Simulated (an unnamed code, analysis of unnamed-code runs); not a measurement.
# AlCl3 (C2/m): V_Cl (site 2), q = +1, part 2 of 2

Aim: the structure, spin and electronic states of V_Cl (site 2) in AlCl3 (C2/m) with charge +1. The model is a cell of 96 host atoms with 1 Cl taken out.

unnamed code; plane-wave PAW DFT, PBEsol; relaxation and single points of a defect supercell at fixed charge in a uniform background.

So far: The starting structure; Relaxing the atoms, PBEsol.

## 3. Levels and charges at this geometry

Level of this step: plane-wave PAW DFT, PBEsol; single point of a charged defect supercell on the structure relaxed with PBEsol (unnamed code).

This run also reports how far each state near the gap is spread.

qp1.point/input.yaml

```yaml
crystal:
  checkpoint: "../qp1.relax_smeared.run"
  host: checkpoint
total_charge: 1
basis:
  ecutwfc: 420
  xc_grid: 2
hamiltonian:
  xc: pbesol
kpoints:
  mp_grid: { grid: [1, 1, 1] }
scf:
  occupations: { method: fermi_dirac, width: 0.01 }
  max_iter: 100
output:
  forces: true
  eigenvalues: true
  charged_corrections:
    epsilon: [3.4, 3.4, 3.03]
    static_epsilon: [6.45, 6.46, 3.66]
    defect_position: [0.477464, 0.70219, 0.394545]
  eigenstates: { localisation: true }
  populations: true
  band_densities: [{ bands: [v1, v1] }, { bands: [c1, c1] }]
  write_density: true
  write_potential: true
  volumetric_format: npy
  elf: true
checkpoint:
  read: "../qp1.relax_smeared.run"
  write: "../qp1.point.run"
  compress: false
  write_wavefunctions: false
  write_every: 100000
```

Started as:

```console
dft run input.yaml --threads 4 --pin off --max-ram 7536MiB --backend cpu --events-out ev --progress --plain --runs-dir out
```

Numbers of over 12 decimals in the logs are rounded to 6 here.

What it wrote:

```text
[...]
crystal.checkpoint: the structure is that of <dir>, a `relax` run, at its step 6: its result, under pbesol at a charge of 1 e; 95 atoms read, 0 with a starting moment; crystal.structure_sha256 for this input is
[...]
Crystal: 95 atoms, lattice volume = 2303.791 Å³
Basis set: ecut = 420 eV, 45039 PW (Γ), exchange–correlation on 216×160×180 points (8 copies of the dense FFT grid, shifted against one another)
Bands: 379, of which v1, the nominal top of the filled ones, is band 284 counted from 1 (283 counted from 0)
Symmetry: 1 space group operations
[...]
k-points: 1
[...]
Stability of the state it starts from, as read at its close in the unpolarized treatment: not read negative (Ritz values of 1 − χ₀K, real part plus size of imaginary part, from 1.1 to 1.4, by its mixing steps under no symmetry)
[...]
SCF iter   1: F=—  HF=-88055.415412 eV  |F-HF|=—  |Δ(HF+E_count)|=         —  Δρ=4.86e-7  dr2=1.03e-8  ethr=5.74e-12  ⟨swp⟩=6.0  Hψ=917  notcnv=0
[...]
SCF iter   2: F=-88055.415412 eV  HF=-88055.415412 eV  |F-HF|=5.65e-9  |Δ(HF+E_count)|=   5.82e-9  Δρ=2.86e-7  dr2=4.36e-9  ethr=1.82e-12  ⟨swp⟩=7.0  Hψ=1733  notcnv=0
SCF 1 converged in 2 iterations: F = -88055.415412 eV  dr2 = 4.36e-9
[...]
WARN: The input density's exchange-correlation potential varies sharply where the density is thin. Do not read a vacuum level from v_tot or v_xc, or from such a field of the output density. [...]
SCF converged after 2 iterations
Free energy (F): -88055.415412 eV
[...]
Internal energy: -88055.415412 eV  (E = F + TS)
E sigma→0 (E₀):  -88055.415412 eV
Fermi energy:    3.607375 eV
[...]
--- Forces (eV/Å), atoms counted from 1 ---
  atom   1  Al     0.00466165     0.00182058    -0.00041068
  atom   2  Al     0.00504753     0.00470701    -0.00111525
  [... 11 atoms left out ...]
  atom  14  Cl     0.00109063    -0.00008554     0.00059628
  [... 1 atom left out ...]
  atom  16  Cl     0.00108122    -0.00011153     0.00455017
  [... 21 atoms left out ...]
  atom  38  Cl     0.00105988     0.00103884     0.00040631
  atom  39  Cl     0.00010748    -0.00273216     0.00473778
  [... 1 atom left out ...]
  atom  41  Cl    -0.00086596     0.00049888    -0.00037236
  [... 9 atoms left out ...]
  atom  51  Al    -0.00364139    -0.00103858    -0.00508229
  [... 5 atoms left out ...]
  atom  57  Al    -0.00206051     0.00382676    -0.00138714
  [... 11 atoms left out ...]
  atom  69  Cl    -0.00039519     0.00218964    -0.00072056
  [... 5 atoms left out ...]
  atom  75  Cl    -0.00104343     0.00110051    -0.00156399
  [... 17 atoms left out ...]
  atom  93  Cl     0.00411111    -0.00020850    -0.00116949
  [... 2 atoms left out ...]
  max |Σ_I F_I| component: 2.09e-5 eV/Å
[...]
F Makov-Payne    = n/a  (the rows are of the electrons' constant alone; dft place-levels tells what screens the charge)
[...]
--- Band table (eV) ---
[...]
--- Löwdin populations: 95 sites ---
  site symbol       q [e]
     0     Al      2.2168
     1     Al      2.2173
  [... 11 atoms left out ...]
    13     Cl      7.1576
  [... 1 atom left out ...]
    15     Cl      7.1810
  [... 21 atoms left out ...]
    37     Cl      7.1835
    38     Cl      7.1810
  [... 1 atom left out ...]
    40     Cl      7.1570
  [... 9 atoms left out ...]
    50     Al      2.1352
  [... 5 atoms left out ...]
    56     Al      2.1353
  [... 11 atoms left out ...]
    68     Cl      7.1687
  [... 5 atoms left out ...]
    74     Cl      7.1676
  [... 17 atoms left out ...]
    92     Cl      7.1644
  [... 2 atoms left out ...]
  spilling = 0.008501 (of n_electrons = 568.000000)
--- Band densities, each state counted as filled ---
  window                                       electrons  max residual (eV)  cut levels
  bands: [v1, v1]                               2.000000             1.5e-9           0
  bands: [c1, c1]                               2.000000             7.8e-5           0
```

Run time: 26 s. Hardware: 4 threads of Arm Neoverse V1, shared host; peak memory 2.5 GiB.

From eigenstates.tsv, first k-point; energies on the run's zero. The participation number counts the atoms that a state is spread over, of 95; bands count from 0.

| spin | band | energy (eV) | occupation | participation | largest share on | share |
| --- | --- | --- | --- | --- | --- | --- |
| both | 278 | 1.193 | 2.00 | 24.7 | Cl20 | 0.07 |
| both | 279 | 1.241 | 2.00 | 23.9 | Cl63 | 0.08 |
| both | 280 | 1.246 | 2.00 | 29.9 | Cl62 | 0.07 |
| both | 281 | 1.247 | 2.00 | 30.3 | Cl44 | 0.06 |
| both | 282 | 1.258 | 2.00 | 21.2 | Cl19 | 0.08 |
| both | 283 | 1.313 | 2.00 | 33.3 | Cl43 | 0.04 |
| both | 284 | 5.902 | 0.00 | 9.2 | Al51 | 0.20 |
| both | 285 | 6.229 | 0.00 | 10.1 | Al51 | 0.19 |
| both | 286 | 6.334 | 0.00 | 16.9 | Al53 | 0.15 |
| both | 287 | 6.436 | 0.00 | 25.6 | Al55 | 0.13 |
| both | 288 | 6.456 | 0.00 | 28.7 | Al52 | 0.11 |

Under PBEsol at the zone centre alone, the highest filled state is spread over 33 of 95 atoms, and the lowest empty one, 4.59 eV above it, is spread over 9 of 95 atoms.

Löwdin populations of the atoms near the centre, and their excess over far atoms of the same element, which can also hold differences between inequivalent host sites (the log counts sites from 0):

| atom | distance from the centre (Å) | electrons | excess |
| --- | --- | --- | --- |
| Al57 | 2.69 | 2.135 | -0.082 |
| Al51 | 2.70 | 2.135 | -0.082 |
| Cl93 | 2.80 | 7.164 | -0.024 |
| Cl41 | 3.18 | 7.157 | -0.032 |
| Cl14 | 3.20 | 7.158 | -0.031 |
| Cl39 | 3.27 | 7.181 | -0.008 |
| Cl16 | 3.28 | 7.181 | -0.008 |
| Cl75 | 3.41 | 7.168 | -0.021 |

Smooth density of the highest filled band in the ac plane at fractional y = 0.702, through the centre, with atoms of Al and Cl within 0.45 Å of it.

Values in units of 1e-2 Å⁻³, 13 rows by 16 columns, each cell a mean:
```
0.0 0.1 0.0 0.1 0.2 0.0 0.0 0.1 0.1 0.0 0.0 0.1 0.0 0.0 0.0 0.0
0.0 0.0 0.0 0.4 0.4 0.0 0.0 0.1 0.0 0.1 0.3 0.1 0.0 0.0 0.0 0.0
0.0 0.0 0.0 0.0 0.0 0.0 0.0 0.0 0.0 0.1 0.1 0.0 0.0 0.0 0.0 0.0
0.0 0.0 0.0 0.0 0.0 0.0 0.0 0.0 0.0 0.0 0.0 0.0 0.0 0.0 0.0 0.0
0.1 0.0 0.0 0.0 0.0 0.0 0.0 0.0 0.0 0.0 0.0 0.0 0.0 0.0 0.0 0.0
0.0 0.0 0.0 0.0 0.0 0.0 0.0 0.0 0.0 0.0 0.0 0.0 0.0 0.0 0.0 0.1
0.0 0.0 0.0 0.0 0.0 0.0 0.0 0.0 0.0 0.0 0.0 0.0 0.0 0.0 0.0 0.0
0.0 0.0 0.0 0.0 0.0 0.0 0.0 0.0 0.0 0.0 0.0 0.0 0.0 0.0 0.0 0.0
0.0 0.0 0.0 0.0 0.0 0.0 0.0 0.0 0.0 0.0 0.0 0.0 0.0 0.0 0.0 0.0
0.0 0.0 0.0 0.0 0.0 0.0 0.0 0.0 0.0 0.0 0.0 0.0 0.0 0.0 0.0 0.0
0.7 0.1 0.0 0.1 0.0 0.0 0.0 0.0 0.2 0.2 0.0 0.1 0.0 0.0 0.0 0.1
2.3 0.1 1.3 1.1 0.0 0.0 0.1 0.0 0.4 0.3 0.0 0.4 0.1 0.0 0.9 2.0
0.2 0.1 0.8 0.4 0.0 0.0 0.1 0.0 0.1 0.0 0.0 0.1 0.0 0.0 0.5 0.7
```
Columns run along a (15.7 Å), rows up along c (13.2 Å). Atoms in or near the plane, at fractional coordinates: Al at (0.61, 0.00), Cl at (0.27, 0.39), Cl at (0.98, 0.11), Al at (0.64, 0.51), Cl at (0.26, 0.89), Cl at (0.98, 0.61), Cl at (0.48, 0.89).

Smooth density of the lowest empty band in the ac plane at fractional y = 0.702, through the centre, with atoms of Al and Cl within 0.45 Å of it.

Values in units of 1e-2 Å⁻³, 13 rows by 16 columns, each cell a mean:
```
0.0 0.0 0.0 0.0 0.0 0.0 0.0 0.0 0.0 0.0 0.0 0.0 0.0 0.0 0.0 0.0
0.0 0.0 0.0 0.0 0.0 0.0 0.0 0.0 0.0 0.0 0.0 0.0 0.0 0.0 0.0 0.0
0.0 0.0 0.0 0.0 0.0 0.0 0.0 0.0 0.0 0.0 0.0 0.0 0.0 0.0 0.0 0.0
0.0 0.0 0.0 0.0 0.0 0.0 0.0 0.0 0.0 0.1 0.1 0.0 0.0 0.1 0.0 0.0
0.0 0.0 0.0 0.0 0.0 0.0 0.0 0.1 0.7 0.2 0.6 0.3 0.2 0.1 0.0 0.0
0.0 0.0 0.0 0.0 0.0 0.2 1.7 0.7 1.9 2.5 2.6 0.4 0.1 0.0 0.0 0.1
0.0 0.0 0.0 0.0 0.2 1.0 6.2 2.9 2.6 9.3 2.5 0.3 0.0 0.0 0.0 0.0
0.0 0.0 0.2 1.1 1.5 0.9 2.5 2.0 2.8 4.6 1.2 0.3 0.0 0.0 0.0 0.0
0.0 0.0 0.3 1.6 0.6 0.1 0.4 0.5 0.5 0.2 0.8 0.1 0.0 0.0 0.0 0.0
0.0 0.0 0.1 0.2 0.0 0.0 0.1 0.1 0.1 0.0 0.0 0.0 0.0 0.0 0.0 0.0
0.0 0.0 0.0 0.0 0.0 0.0 0.0 0.0 0.0 0.0 0.0 0.0 0.0 0.0 0.0 0.0
0.0 0.0 0.0 0.0 0.0 0.0 0.0 0.0 0.0 0.0 0.0 0.0 0.0 0.0 0.0 0.0
0.0 0.0 0.0 0.0 0.0 0.0 0.0 0.0 0.0 0.0 0.0 0.0 0.0 0.0 0.0 0.0
```
Columns run along a (15.7 Å), rows up along c (13.2 Å). Atoms in or near the plane, at fractional coordinates: Al at (0.61, 0.00), Cl at (0.27, 0.39), Cl at (0.98, 0.11), Al at (0.64, 0.51), Cl at (0.26, 0.89), Cl at (0.98, 0.61), Cl at (0.48, 0.89).

Valence density in the ac plane at fractional y = 0.702, through the centre, with atoms of Al and Cl within 0.45 Å of it. It is the smooth field of the valence electrons, not physical close to the nuclei.

Ten even steps from '0' (0.0 e/Å³) to '9' (1.7 e/Å³), each cell a mean:
```
11210000001233210011333211001110000000000000
12321000015998410025889621012222100000000000
12210000027998310138638620012443100000000000
00000000014653100026885200012331000000000000
00000000000100000001110000000000000000000000
00000000000000000000000000000000000000000000
00000000000000000000000000000000000000000000
32000000000000000000000000000000233200000123
96200012221000000000001221000012576310001588
96200124531000011211012332100113454100003873
52100123320000012211011221100011211000002587
11000011100000111100000000000000000000000112
11110000001233210000000000001110000000000000
12221000014898520000000000012321000000000000
12210000026999510000000000013442100000000000
00000000014674200000000000012331000000000000
00000000000110000000000000001100000000000000
00000000000000000000000000000000000000000000
00000000000000000000000000000000000000000000
32000000000000000000000000000000121100000123
95100012321000000000001121000013564200001588
95100135531000001111001111100124664100003964
52100123320000011211000111000112221000002687
11000011000000011110000000000010000000000122
```
Columns run along a (15.7 Å), rows up along c (13.2 Å). Atoms in or near the plane, at fractional coordinates: Al at (0.61, 0.00), Cl at (0.27, 0.39), Cl at (0.98, 0.11), Al at (0.64, 0.51), Cl at (0.26, 0.89), Cl at (0.98, 0.61), Cl at (0.48, 0.89).

From the caveats of place-levels on the PBEsol run of this state at the zone centre alone, each cut to its opening words:

- charge +1: it parts from the run at its places by a charge that spreads by about 2.7 Å along one vector (2.6 Å or more is wide), by its potential at epsilon [3.4, 3.4, [...]
- charge +1: its only k-point is the zone centre, where a defect's energies can be off by tenths of an eV or more
- charge +1: its displacements don't fall off away from the defect: farther atoms stand 0.02 Å off the host's places

## 4. Outcome

```yaml
charge: +1
total_moment: none, the run has no spin polarisation
energy_gained_in_the_first_finished_relaxation_of_this_state_as_set_up: 3.59 eV, from the randomly displaced start
largest_displacement_from_the_ideal_sites: 0.39 Å
atoms_nearest_to_the_centre: Al 2.69, Al 2.70, Cl 2.80, Cl 3.18, Cl 3.20, Cl 3.27, Cl 3.28 Å
highest_filled_state_at_the_first_k_point: spread over 33 of 95 atoms
lowest_empty_state_at_the_first_k_point: 4.59 eV above it, spread over 9 of 95 atoms
```

In words: At charge +1 the cell relaxes by 3.59 eV from its start (a figure that depends in part on that start) in its first finished relaxation; after the last one (PBEsol) atoms stand up to 0.39 Å from the ideal sites; at the first k-point the highest filled state is spread over 33 of 95 atoms and the lowest empty one lies 4.59 eV above it. place-levels (PBEsol) holds charge +1 at 0 μB, and puts (+1/0) at 3.60 eV above the valence top, with a gap of 5.31 eV. The energy fell by 3.588 eV from the randomly displaced start; against the sites as typed, Al51 ends farthest off, by 0.39 Å, once the mean shift is taken out. Against a neutral run at the same places, place-levels reads the difference in charge as wide (2.72 Å where it is widest against the cell, wide from 2.58 Å); the carrier so read can be that of either run. Limits: sampling at the zone centre alone can move energies of charged and open-shell states by tenths of an eV or more in cells of this size; PBEsol makes the gap too small and tends to spread out bound carriers.

[Logs are printed without paths, hosts, clocks, repeated set-up lines and the standing remarks that a program may print on its own settings, such as how far it seeks lower states.]

[Hosts, paths, dates, database ids (printed as entryN), source tags and the programs' standing remarks are cut or masked in the printed files.]

[A defect's name tells the site on which it was built; relaxed atoms can leave that site.]

[For some hosts the program warned that the k-mesh of the response run may be too coarse for force constants and the static dielectric constant; such warnings are not shown here.]
